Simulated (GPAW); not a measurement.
Consider MgO (Periclase, Fm-3m).

```
Mg O
1.0
     0.00000    2.10850    2.10850
     2.10850    0.00000    2.10850
     2.10850    2.10850    0.00000
Mg O
1 1
Direct
  0.00000 0.00000 0.00000
  0.50000 0.50000 0.50000
```

Absorber: atom 2, with 6 Mg at 2.11 Å (octahedral, site symmetry m-3m). Method: GPAW, PBE, full core hole (charged cell), 16-atom cell with 6.0 Å between holes, 5×5×5 k points, dipole transitions, Gaussian full width 0.9 eV up to 4 eV, rising linearly to 3.5 eV at 25 eV.

The database entry behind the starting cell differs from later determinations by our own check (about 0.1 % long), so it need not match the best structure at ambient conditions.

Question: Predict the near-edge structure at the O K edge.

Main maxima up to 24 eV above the zero (height): 4.7 eV (2.69), 6.9 eV (3.42), 13.1 eV (1.15) and 23.5 eV (1.47). A K edge sees empty p states on the absorber. The total-energy difference plus the lowest empty eigenvalue puts the zero at 540.11 eV. One term is added: -8.91 eV, since the hole is spin-paired here and a spin-polarised one costs that much less in the free atom (computed apart). The photon energy is then 531.20 eV. The functional and the charged cell's background leave an error of a few eV in such absolute values.

The O K spectrum (energy from the lowest empty level; intensity scaled to a mean of 1 over the first 20 eV):

| E (eV) | intensity |
| --- | --- |
| -2.0 | 0.00 |
| -1.0 | 0.00 |
| 0.0 | 0.01 |
| 1.0 | 0.10 |
| 2.0 | 0.30 |
| 3.0 | 1.03 |
| 4.0 | 2.32 |
| 5.0 | 2.65 |
| 6.0 | 2.32 |
| 7.0 | 3.40 |
| 8.0 | 1.11 |
| 9.0 | 0.28 |
| 10.0 | 0.23 |
| 11.0 | 0.32 |
| 12.0 | 0.81 |
| 13.0 | 1.14 |
| 14.0 | 1.02 |
| 15.0 | 0.70 |
| 16.0 | 0.48 |
| 17.0 | 0.45 |
| 18.0 | 0.48 |
| 19.0 | 0.47 |
| 20.0 | 0.54 |
| 21.0 | 0.78 |
| 22.0 | 1.15 |
| 23.0 | 1.43 |
| 24.0 | 1.43 |
| 25.0 | 1.15 |
| 26.0 | 0.78 |
| 27.0 | 0.51 |
| 28.0 | 0.41 |
| 29.0 | 0.41 |

The holes are only 6.0 Å apart, so the shape is probably not converged with cell size; no larger cell was run here. The mesh is coarse (0.26 Å⁻¹ between points), so small maxima may be mesh ripples. Lifetime broadening is put in by hand, and intensities beyond about 20 eV depend on it and on the partial waves. The structure is a published determination, not relaxed.

Wall times of the underlying runs (GPAW, PBE, MgO, cutoff 500 eV), all on 1 thread of Arm Neoverse V2, shared host:

| run | atoms | k-mesh | spectrum's k-mesh | empty bands | core hole | wall time |
| --- | --- | --- | --- | --- | --- | --- |
| SCF | 2 | 10×10×10 | – | – | – | 5.1 s |
| core-level spectrum | 16 | 4×4×4 | 5×5×5 | 92 | FCH | 3.7 min |

[Banner, clock and machine lines of the logs are left out without a mark of their own.]

[Logs are printed without paths, hosts, clocks, repeated set-up lines and the standing remarks that a program may print on its own settings, such as how far it seeks lower states.]

[Hosts, paths, dates, database ids (printed as entryN), source tags and the programs' standing remarks are cut or masked in the printed files.]

[Lists of maxima count a maximum above −3 eV only where it reaches 4 % of the highest in the window and stands out from its surroundings by 2 % of it (1.5 % where it reaches 55 %); shoulders and weaker maxima are passed over, and of the rest the first, up to two pre-edge ones and the few strongest are named.]
